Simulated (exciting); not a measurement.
**Electron–core-hole interaction in the F K spectrum of LiAsF6**

Aim: the F K absorption edge of LiAsF6 with the electron–hole interaction treated explicitly, and what each term of the kernel does.

Method: X-ray absorption, core-level Bethe-Salpeter equation, exchange and statically screened direct term, Tamm-Dancoff, all-electron LAPW+lo LDA, in exciting sodium.

### 1. The structure

The structure is trigonal, space group R-3 (No. 148). Conventional cell: a = 4.886 Å, b = 4.886 Å, c = 12.972 Å, α = 90.00°, β = 90.00°, γ = 120.00°. Nearest to As lie 6 F at 1.74 Å. Nearest to F lie 1 As at 1.74 Å and 1 Li at 2.00 Å. Nearest to Li lie 6 F at 2.00 Å. Farther neighbours and most contacts between anions are not listed.

Structure file:

```xyz
8
Lattice="2.4431 1.4106 4.3240 -2.4431 1.4106 4.3240 0.0000 -2.8211 4.3240" Properties=species:S:1:pos:R:3 pbc="T T T"
As    0.0000    0.0000    0.0000
F    -1.0280   -1.2653    7.6419
F     1.6097   -0.2576    7.6419
F    -0.5818    1.5229    7.6419
F    -1.6097    0.2576    5.3301
F     0.5818   -1.5229    5.3301
F     1.0280    1.2653    5.3301
Li    0.0000    0.0000    6.4860
```

Differences between curves are given as r.m.s. difference over r.m.s. height.

### 2. The self-consistent potential

The species files are the program's own, with muffin-tin radii set in the input.

input.xml reads:

```
<input>
  <title>LiAsF6</title>
  <structure speciespath="." autormt="false" epslat="1.0e-5">
    <crystal>
      <basevect>4.6168755223 2.6655543256 8.1712307263</basevect>
      <basevect>-4.6168755223 2.6655543256 8.1712307263</basevect>
      <basevect>0.0000000000 -5.3311086512 8.1712307263</basevect>
    </crystal>
    <species speciesfile="As.xml" rmt="1.852">
      <atom coord="0.0000000000 0.0000000000 0.0000000000"/>
    </species>
    <species speciesfile="F.xml" rmt="1.342">
      <atom coord="0.2292294700 0.6499861600 0.8881043600"/>
      <atom coord="0.8881043600 0.2292294700 0.6499861600"/>
      <atom coord="0.6499861600 0.8881043600 0.2292294700"/>
      <atom coord="0.1118956400 0.7707705300 0.3500138400"/>
      <atom coord="0.3500138400 0.1118956400 0.7707705300"/>
      <atom coord="0.7707705300 0.3500138400 0.1118956400"/>
    </species>
    <species speciesfile="Li.xml" rmt="1.946">
      <atom coord="0.5000000000 0.5000000000 0.5000000000"/>
    </species>
  </structure>
  <groundstate do="fromscratch" xctype="LDA_PW" ngridk="3 3 3" rgkmax="6.5" gmaxvr="14" nempty="8" swidth="0.001" maxscl="100" epsengy="1e-5"/>
</input>
```

Started as:

```console
$ OMP_NUM_THREADS=1 mpirun -n 4 exciting
```

What it wrote:

```text
EXCITING SODIUM started
********************************************************************************
* Ground-state run starting from atomic densities                              *
********************************************************************************
+ Starting initialization                                                      +
 Lattice vectors (cartesian) :
      4.6168755223      2.6655543256      8.1712307263
     -4.6168755223      2.6655543256      8.1712307263
      0.0000000000     -5.3311086512      8.1712307263
 Reciprocal lattice vectors (cartesian) :
      0.6804585999      0.3928629558      0.2563132988
     -0.6804585999      0.3928629558      0.2563132988
      0.0000000000     -0.7857259116      0.2563132988
 Unit cell volume                           :     603.3570999317
 Brillouin zone volume                      :       0.4111167557
 Species :    1 (As)
     parameters loaded from                 :    As.xml
     name                                   :    arsenic
     nuclear charge                         :     -33.00000000
     electronic charge                      :      33.00000000
     atomic mass                            :  136573.72190000
     muffin-tin radius                      :       1.85200000
     # of radial points in muffin-tin       :     350
     atomic positions (lattice) :
       1 :   0.00000000  0.00000000  0.00000000
 Species :    2 (F)
     parameters loaded from                 :    F.xml
     name                                   :    fluorine
     nuclear charge                         :      -9.00000000
     electronic charge                      :       9.00000000
     atomic mass                            :   34631.97043000
     muffin-tin radius                      :       1.34200000
     # of radial points in muffin-tin       :     250
     atomic positions (lattice) :
       1 :   0.22922947  0.64998616  0.88810436
       2 :   0.88810436  0.22922947  0.64998616
       3 :   0.64998616  0.88810436  0.22922947
       4 :   0.11189564  0.77077053  0.35001384
       5 :   0.35001384  0.11189564  0.77077053
       6 :   0.77077053  0.35001384  0.11189564
 Species :    3 (Li)
     parameters loaded from                 :    Li.xml
     name                                   :    lithium
     nuclear charge                         :      -3.00000000
     electronic charge                      :       3.00000000
     atomic mass                            :   12652.66897000
     muffin-tin radius                      :       1.94600000
     # of radial points in muffin-tin       :     250
     atomic positions (lattice) :
       1 :   0.50000000  0.50000000  0.50000000
 Total number of atoms per unit cell        :       8
 Spin treatment                             :    spin-unpolarised
 Number of Bravais lattice symmetries       :      12
 Number of crystal symmetries               :       6
 k-point grid                               :       3    3    3
 Total number of k-points                   :       6
 k-point set is reduced with crystal symmetries
 R^MT_min * |G+k|_max (rgkmax)              :       6.50000000
 Species with R^MT_min                      :       2 (F)
 Maximum |G+k| for APW functions            :       4.84351714
 Maximum |G| for potential and density      :      14.00000000
 G-vector grid sizes                        :      45    45    45
 Total number of G-vectors                  :   27961
 Maximum angular momentum used for
     APW functions                          :       8
     computing H and O matrix elements      :       8
     potential and density                  :       8
     inner part of muffin-tin               :       2
 Total nuclear charge                       :     -90.00000000
 Total electronic charge                    :      90.00000000
 Total core charge                          :      30.00000000
 Total valence charge                       :      60.00000000
 Number of empty states                     :       8
 Total number of valence states             :      39
 Maximum Hamiltonian size                   :    1229
 Maximum number of plane-waves              :    1183
 Total number of local-orbitals             :      46
 Exchange-correlation type                  :       3
     Perdew-Wang, Phys. Rev. B 45, 13244 (1992)
 Smearing scheme                            :    Gaussian
 Smearing width                             :       0.00100000
 Using multisecant Broyden potential mixing
+ Ending initialization                                                        +
********************************************************************************
* Groundstate module started                                                   *
********************************************************************************
 Output level for this task is set to normal
+ Self-consistent loop started                                                 +
 Density and potential initialised from atomic data
+ SCF iteration number :    1                                                  +
 Total energy                               :     -2857.64265642
 _______________________________________________________________
 Fermi energy                               :         0.01651706
 Kinetic energy                             :      2917.60820854
 Coulomb energy                             :     -5632.84657665
 Exchange energy                            :      -135.29582305
 Correlation energy                         :        -7.10846526
 DOS at Fermi energy (states/Ha/cell)       :         0.00000000
 Electron charges :
     core                                   :        30.00000000
     core leakage                           :         0.00423846
     valence                                :        60.00000000
     interstitial                           :        12.46825660
     charge in muffin-tin spheres :
                  atom     1    As          :        29.36950317
                  atom     2     F          :         7.65459529
                  atom     3     F          :         7.65459529
                  atom     4     F          :         7.65459529
                  atom     5     F          :         7.65459529
                  atom     6     F          :         7.65459529
                  atom     7     F          :         7.65459529
                  atom     8    Li          :         2.23466847
     total charge in muffin-tins            :        77.53174340
     total charge                           :        90.00000000
 Estimated fundamental gap                  :         0.27589662
        valence-band maximum at    1      0.0000  0.0000  0.0000
     conduction-band minimum at    1      0.0000  0.0000  0.0000
[... further iterations ...]
| Convergence targets achieved. Performing final SCF iteration                 +
 Total energy                               :     -2861.81928170
 _______________________________________________________________
 Fermi energy                               :         0.03492858
 Kinetic energy                             :      2909.62937783
 Coulomb energy                             :     -5629.78465848
 Exchange energy                            :      -134.58380282
 Correlation energy                         :        -7.08019824
 DOS at Fermi energy (states/Ha/cell)       :         0.00000000
 Electron charges :
     core                                   :        30.00000000
     core leakage                           :         0.00405026
     valence                                :        60.00000000
     interstitial                           :        13.25869716
     charge in muffin-tin spheres :
                  atom     1    As          :        29.82265894
                  atom     2     F          :         7.44563703
                  atom     3     F          :         7.44563703
                  atom     4     F          :         7.44563703
                  atom     5     F          :         7.44563703
                  atom     6     F          :         7.44563703
                  atom     7     F          :         7.44563703
                  atom     8    Li          :         2.24482173
     total charge in muffin-tins            :        76.74130284
     total charge                           :        90.00000000
 Estimated fundamental gap                  :         0.20501618
        valence-band maximum at    1      0.0000  0.0000  0.0000
     conduction-band minimum at    1      0.0000  0.0000  0.0000
+ Self-consistent loop stopped                                                 +
 STATE.OUT is written
********************************************************************************
* Groundstate module stopped                                                   *
********************************************************************************
 Total time spent (seconds)                 :       169.45
- CAUTION! Warnings have been written in file WARNING.OUT !                    -
| EXCITING SODIUM stopped                                                      =
```

Run time: 2.9 min. Hardware: 4 MPI ranks of Intel Xeon at 2.50GHz (Skylake/Cascade Lake), shared host.

The warnings file holds hints only, no warning.

The mesh shows a gap of 5.58 eV. Core levels (Dirac, from the valence top):

```csv
atom,level,energy (eV)
As,2s1/2,-1477.6
As,2p1/2,-1320.9
As,2p3/2,-1284.4
As,3s1/2,-183.5
As,3p1/2,-130.8
As,3p3/2,-125.8
F,1s1/2,-647.4
```

### 3. A richer basis for the empty states

Each species file gets more local orbitals, built from u and its energy derivative at 0.15 Ha and u at 0.9 Ha.

input.xml is that of step 2.

SPECIES.xml, added lines reads:

```
<lo l="L">  <!-- L = 0, 1, 2 -->
  <wf matchingOrder="0" trialEnergy="0.1500" searchE="false"/>
  <wf matchingOrder="1" trialEnergy="0.1500" searchE="false"/>
  <wf matchingOrder="0" trialEnergy="0.9000" searchE="false"/>
</lo>
```

Started as:

```console
$ OMP_NUM_THREADS=1 mpirun -n 4 exciting
```

What it wrote:

```text
EXCITING SODIUM started
********************************************************************************
* Ground-state run starting from atomic densities                              *
********************************************************************************
+ Starting initialization                                                      +
[... lattice and species ...]
 Spin treatment                             :    spin-unpolarised
 Number of Bravais lattice symmetries       :      12
[...]
+ Self-consistent loop stopped                                                 +
 STATE.OUT is written
********************************************************************************
* Groundstate module stopped                                                   *
********************************************************************************
 Total time spent (seconds)                 :       197.27
- CAUTION! Warnings have been written in file WARNING.OUT !                    -
| EXCITING SODIUM stopped                                                      =
[key lines of the parts left out:]
Total energy                               :     -2861.82370126
Fermi energy                               :         0.03584313
```

Elapsed: 3.3 min, on 4 MPI ranks.

Against the first ground state the total energy moves by -15 meV an atom and the gap by 0.01 eV.

[end of part 1 of 3]

[Banner, clock and machine lines of the logs are left out without a mark of their own.]

[Logs are printed without paths, hosts, clocks, repeated set-up lines and the standing remarks that a program may print on its own settings, such as how far it seeks lower states.]

[Hosts, paths, dates, database ids (printed as entryN), source tags and the programs' standing remarks are cut or masked in the printed files.]
